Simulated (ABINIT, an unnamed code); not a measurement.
# Mg3ZnO4 (Pm-3m): G0W0 with ABINIT, start to end

How does a plane-wave GW calculation on Mg3ZnO4 (Pm-3m) run from the first input to the gap?

Program: ABINIT 10.8.3. Level of theory: PBEsol and many-body steps on it, plane waves. Results are calculated unless marked as measured.

### 1. The starting structure

The structure is cubic, space group Pm-3m (No. 221). The conventional cell has a = 4.280 Å, b = 4.280 Å, c = 4.280 Å, α = 90.00°, β = 90.00°, γ = 90.00°. Nearest to Mg lie 6 O at 2.14 Å. Nearest to Zn lie 6 O at 2.14 Å. Nearest to O lie 2 Zn at 2.14 Å and 4 Mg at 2.14 Å. Nearest to O lie 6 Mg at 2.14 Å. Farther neighbours and most contacts between anions are not listed.

The cell and positions are those that the Materials Project relaxed with its own functionals (PBE, PBE+U or r2SCAN), kept fixed.

### 2. Ground state

This step: ABINIT 10.8.3; DFT, PBEsol, plane waves, norm-conserving pseudopotentials.

The ground-state density comes first.

File run.abi:

```
acell 3*1.0 Angstrom
rprim 
  4.280077750000 0.000000000000 0.000000000000
  0.000000000000 4.280077750000 0.000000000000
  0.000000000000 0.000000000000 4.280077750000
ntypat 3
znucl 12 30 8
natom 8
typat 1 1 1 2 3 3 3 3
xred 
  0.000000000000 0.500000000000 0.500000000000
  0.500000000000 0.000000000000 0.500000000000
  0.500000000000 0.500000000000 0.000000000000
  0.000000000000 0.000000000000 0.000000000000
  0.500000000000 0.000000000000 0.000000000000
  0.500000000000 0.500000000000 0.500000000000
  0.000000000000 0.000000000000 0.500000000000
  0.000000000000 0.500000000000 0.000000000000
pp_dirpath "pseudos"
pseudos "Mg.upf, Zn.upf, O.upf"
ecut 38
ngkpt 6 6 6
nshiftk 1
shiftk 0 0 0
kptopt 1
chksymbreak 0
nband 45
occopt 1
tolvrs 1e-10
nstep 60
prtwf 0
optforces 0
optstress 0
indata_prefix "in"
outdata_prefix "out"
tmpdata_prefix "tmp"
```

Started as:

```sh
OMP_NUM_THREADS=1 mpirun -n 4 abinit run.abi > log
```

Numbers of over 12 decimals in the logs are rounded to 6 here.

Output:

```text
.Version 10.8.3 of ABINIT. v10.8.2 released Aug 2026.

 Symmetries : space group Pm -3 m (#221); Bravais cP (primitive cubic)
================================================================================
 Values of the parameters that define the memory need of the present run
     intxc =       0    ionmov =       0      iscf =       7    lmnmax =       6
     lnmax =       6     mgfft =      48  mpssoang =       3    mqgrid =    3001
     natom =       8  nloc_mem =       1    nspden =       1   nspinor =       1
    nsppol =       1      nsym =      48    n1xccc =    2501    ntypat =       3
    occopt =       1   xclevel =       2
-    mband =          45        mffmem =           1         mkmem =           5
       mpw =        5960          nfft =      110592          nkpt =          20
================================================================================
  Rough estimation (10% accuracy) of disk space for files :
================================================================================

--------------------------------------------------------------------------------
------------- Echo of variables that govern the present computation ------------
--------------------------------------------------------------------------------
 -outvars: echo values of preprocessed input variables --------
            acell      1.8897261259E+00  1.8897261259E+00  1.8897261259E+00 Bohr

      chksymbreak           0
             ecut      3.80000000E+01 Hartree
-          fftalg         312

              ixc     -116133
              kpt      0.00000000E+00  0.00000000E+00  0.00000000E+00
                       1.66666667E-01  0.00000000E+00  0.00000000E+00
                       3.33333333E-01  0.00000000E+00  0.00000000E+00
                       5.00000000E-01  0.00000000E+00  0.00000000E+00
                       1.66666667E-01  1.66666667E-01  0.00000000E+00
                       3.33333333E-01  1.66666667E-01  0.00000000E+00
                       5.00000000E-01  1.66666667E-01  0.00000000E+00
                       3.33333333E-01  3.33333333E-01  0.00000000E+00
                       5.00000000E-01  3.33333333E-01  0.00000000E+00
   [... 9 further rows ...]
                       5.00000000E-01  5.00000000E-01  3.33333333E-01
                       5.00000000E-01  5.00000000E-01  5.00000000E-01
         kptrlatt        6    0    0      0    6    0      0    0    6
          kptrlen      4.85290485E+01
P           mkmem           5
            natom           8
            nband          45
            ngfft          48      48      48
             nkpt          20
            nstep          60
             nsym          48
           ntypat           3
              occ      2.000000  2.000000  2.000000  2.000000  2.000000  2.000000
                       2.000000  2.000000  2.000000  2.000000  2.000000  2.000000
                       2.000000  2.000000  2.000000  2.000000  2.000000  2.000000
                       2.000000  2.000000  2.000000  2.000000  2.000000  2.000000
                       2.000000  2.000000  2.000000  2.000000  2.000000  2.000000
                       2.000000  2.000000  2.000000  2.000000  2.000000  2.000000
                       2.000000  0.000000  0.000000  0.000000  0.000000  0.000000
[...]
optforces           0
        optstress           0
            prtwf           0
            rprim      4.2800777500E+00  0.0000000000E+00  0.0000000000E+00
[...]
spgroup         221

           tolvrs      1.00000000E-10

             xred      0.0000000000E+00  5.0000000000E-01  5.0000000000E-01
[...]
znucl       12.00000   30.00000    8.00000

================================================================================

 chkinp: Checking input parameters for consistency.

================================================================================
== DATASET  1 ==================================================================
-   mpi_nproc: 4, omp_nthreads: 1 (-1 if OMP is not activated)

--- !DatasetInfo
iteration_state: {dtset: 1, }
dimensions: {natom: 8, nkpt: 20, mband: 45, nsppol: 1, nspinor: 1, nspden: 1, mpw: 5960, }
cutoff_energies: {ecut:  38.0, pawecutdg:  -1.0, }
electrons: {nelect:   7.40000000E+01, charge:   0.00000000E+00, occopt:   1.00000000E+00, tsmear:   1.00000000E-02, }

 Real(R)+Recip(G) space primitive vectors, cartesian coordinates (Bohr,Bohr^-1):
 R(1)=  8.0881747  0.0000000  0.0000000  G(1)=  0.1236373  0.0000000  0.0000000
 R(2)=  0.0000000  8.0881747  0.0000000  G(2)=  0.0000000  0.1236373  0.0000000
 R(3)=  0.0000000  0.0000000  8.0881747  G(3)=  0.0000000  0.0000000  0.1236373
 Unit cell volume ucvol=  5.2911683E+02 bohr^3
 Angles (23,13,12)=  9.00000000E+01  9.00000000E+01  9.00000000E+01 degrees

 getcut: wavevector=  0.0000  0.0000  0.0000  ngfft=  48  48  48
         ecut(hartree)=     38.000   => boxcut(ratio)=   2.13862

--- Pseudopotential description ------------------------------------------------
- Mg Generated using ONCVPSP code by D. R. Hamann
- 12.00000  10.00000  180301                  znucl, zion, pspdat
12 -116133 1 -1 1510                          pspcod,pspxc,lmax,lloc,mmax
     nproj     2     2     0
  pspatm : epsatm=    9.18226799
         --- l  ekb(1:nproj) -->
[...]
12 -116133 2 -1 936                           pspcod,pspxc,lmax,lloc,mmax
     nproj     2     2     1
  pspatm : epsatm=    6.22910120
         --- l  ekb(1:nproj) -->
[...]
2   -1.335834
 pspatm: atomic psp has been read  and splines computed

   5.84871169E+03                                ecore*ucvol(ha*bohr**3)
--------------------------------------------------------------------------------

_setup2: Arith. and geom. avg. npw (full set) are    5919.551    5919.527

================================================================================

--- !BeginCycle
iteration_state: {dtset: 1, }
solver: {iscf: 7, nstep: 60, nline: 4, wfoptalg: 0, }
tolerances: {tolvrs: 1.00E-10, }

     iter   Etot(hartree)      deltaE(h)  residm     vres2
 ETOT  1  -450.80762183191    -4.508E+02 2.747E-01 5.286E+03
 ETOT  2  -451.60649956851    -7.989E-01 3.146E-02 6.372E+03
 ETOT  3  -453.08423141287    -1.478E+00 3.535E-02 4.947E+02
 ETOT  4  -453.12790650963    -4.368E-02 5.626E-02 2.423E+02
 ETOT  5  -453.14463090227    -1.672E-02 3.133E-03 8.722E+01
 ETOT  6  -453.15340704133    -8.776E-03 4.366E-03 1.819E+01
 ETOT  7  -453.15517161267    -1.765E-03 2.221E-03 4.362E+00
 ETOT  8  -453.15557465667    -4.030E-04 1.975E-03 1.273E-01
 ETOT  9  -453.15559343663    -1.878E-05 1.631E-03 3.668E-03
 ETOT 10  -453.15559413009    -6.935E-07 1.432E-03 1.673E-05
 ETOT 11  -453.15559413431    -4.223E-09 1.178E-03 2.520E-07
 ETOT 12  -453.15559413433    -1.796E-11 8.759E-04 2.080E-08
 ETOT 13  -453.15559413434    -1.535E-11 4.510E-04 5.135E-10
 ETOT 14  -453.15559413435    -9.607E-12 7.011E-04 9.580E-13

 At SCF step   14       vres2   =  9.58E-13 < tolvrs=  1.00E-10 =>converged.

--- !ResultsGS
iteration_state: {dtset: 1, }
comment   : Summary of ground state results
lattice_vectors:
- [  8.0881747,   0.0000000,   0.0000000, ]
- [  0.0000000,   8.0881747,   0.0000000, ]
- [  0.0000000,   0.0000000,   8.0881747, ]
lattice_lengths: [   8.08817,    8.08817,    8.08817, ]
lattice_angles: [ 90.000,  90.000,  90.000, ] # degrees, (23, 13, 12)
lattice_volume:   5.2911683E+02
convergence: {deltae: -9.607E-12, res2:  9.580E-13, residm:  7.011E-04, diffor:  0.000E+00, }
etotal    :  -4.53155594E+02
entropy   :   0.00000000E+00
fermie    :   1.96868332E-01
cartesian_stress_tensor: null
pressure_GPa: null
xred      :
- [  0.0000E+00,   5.0000E-01,   5.0000E-01, Mg]
- [  5.0000E-01,   0.0000E+00,   5.0000E-01, Mg]
- [  5.0000E-01,   5.0000E-01,   0.0000E+00, Mg]
- [  0.0000E+00,   0.0000E+00,   0.0000E+00, Zn]
- [  5.0000E-01,   0.0000E+00,   0.0000E+00,  O]
- [  5.0000E-01,   5.0000E-01,   5.0000E-01,  O]
- [  0.0000E+00,   0.0000E+00,   5.0000E-01,  O]
- [  0.0000E+00,   5.0000E-01,   0.0000E+00,  O]
cartesian_forces: null
force_length_stats: {min: null, max: null, mean: null, }

 Integrated electronic density in atomic spheres:
 ------------------------------------------------
 Atom  Sphere_radius  Integrated_density
[...]
================================================================================

 ----iterations are completed or convergence reached----

 Mean square residual over all n,k,spin=   16.063E-07; max=  70.115E-05
 reduced coordinates (array xred) for    8 atoms
[...]
0.000000000000      0.000000000000      0.000000000000
       0.500000000000      0.000000000000      0.000000000000
       0.500000000000      0.500000000000      0.500000000000
       0.000000000000      0.000000000000      0.500000000000
       0.000000000000      0.500000000000      0.000000000000
 rms dE/dt=  0.0000E+00; max dE/dt=  0.0000E+00; dE/dt below (all hartree)
    1       0.000000000000      0.000000000000      0.000000000000
    2       0.000000000000      0.000000000000      0.000000000000
    3       0.000000000000      0.000000000000      0.000000000000
    4       0.000000000000      0.000000000000      0.000000000000
    5       0.000000000000      0.000000000000      0.000000000000
    6       0.000000000000      0.000000000000      0.000000000000
    7       0.000000000000      0.000000000000      0.000000000000
    8       0.000000000000      0.000000000000      0.000000000000

 cartesian coordinates (angstrom) at end:
    1      0.000000     2.140039     2.140039
    2      2.140039     0.000000     2.140039
    3      2.140039     2.140039     0.000000
    4      0.000000     0.000000     0.000000
    5      2.140039     0.000000     0.000000
    6      2.140039     2.140039     2.140039
    7      0.000000     0.000000     2.140039
    8      0.000000     2.140039     0.000000
 length scales=  1.889726125908  1.889726125908  1.889726125908 bohr
              =  1.000000000000  1.000000000000  1.000000000000 angstroms
 prteigrs : about to open file out_EIG
 Fermi (or HOMO) energy (hartree) =   0.19687   Average Vxc (hartree)=  -0.43260
 Eigenvalues (hartree) for nkpt=  20  k points:
 kpt#   1, nband= 45, wtk=  0.00463, kpt=  0.0000  0.0000  0.0000 (reduced coord)
  -4.33900   -2.66087   -2.66087   -2.66087   -2.48621   -2.48595   -2.48595   -1.27303
  -1.27303   -1.27303   -1.27205   -1.27205   -1.27205   -1.27144   -1.27144   -1.27144
  -0.46369   -0.41145   -0.41145   -0.40597    0.01207    0.01207    0.01207    0.01735
   0.01735    0.01735    0.03278    0.03278    0.10812    0.10812    0.10812    0.11408
   0.11408    0.11408    0.16024    0.16024    0.16024    0.27387    0.41034    0.51061
   0.51061    0.51806    0.51806    0.51806    0.61078
 prteigrs : prtvol=0 or 1, do not print more k-points.

--- !EnergyTerms
iteration_state     : {dtset: 1, }
comment             : Components of total free energy in Hartree
kinetic             :  2.38980249317626E+02
hartree             :  1.44263155025010E+02
xc                  : -6.24874074694544E+01
Ewald energy        : -2.68831163955519E+02
psp_core            :  1.10537245052652E+01
local_psp           : -4.03076897503663E+02
non_local_psp       : -1.13057254053616E+02
total_energy        : -4.53155594134351E+02
total_energy_eV     : -1.23309919015168E+04
band_energy         : -6.34108144602571E+01

== END DATASET(S) ==============================================================
================================================================================

 -outvars: echo values of variables after computation  --------
           etotal     -4.5315559413E+02
            nband          45
             nkpt          20
          spgroup         221
 [... the other variables as echoed above ...]

 Calculation completed.
```

It took 81 s on 4 MPI ranks of Arm Neoverse V1, shared host; peak memory 0.41 GiB.

Numbers from this step:

```yaml
total_energy: -12330.9919 eV
gap: 2.095 eV
k_of_the_valence_top: 0.5, 0.5, 0.5
k_of_the_conduction_bottom: 0, 0, 0
least_direct_gap: 3.092 eV
```

The gap is indirect, with the least direct gap 1.00 eV higher.

(Part 1 of 3 ends here.)

[Paths, hosts, dates, memory and timing lines, banners, echoed tables and standing remarks are left out of the program output.]

[Logs are printed without paths, hosts, clocks, repeated set-up lines and the standing remarks that a program may print on its own settings, such as how far it seeks lower states.]

[Runs of the session that timed out or met a known fault of the program may be left out.]

[Hosts, paths, dates, database ids (printed as entryN), source tags and the programs' standing remarks are cut or masked in the printed files.]

[G0W0 gaps are taken among the corrected bands and points alone; a level outside them can change the order at an edge.]

[Where the unnamed code stands beside ABINIT at settings called matched, ABINIT's density can come from a denser mesh and the files from another edition; pairs whose starting gaps differed by over 0.03 eV were left out, so agreement reads better than it is.]
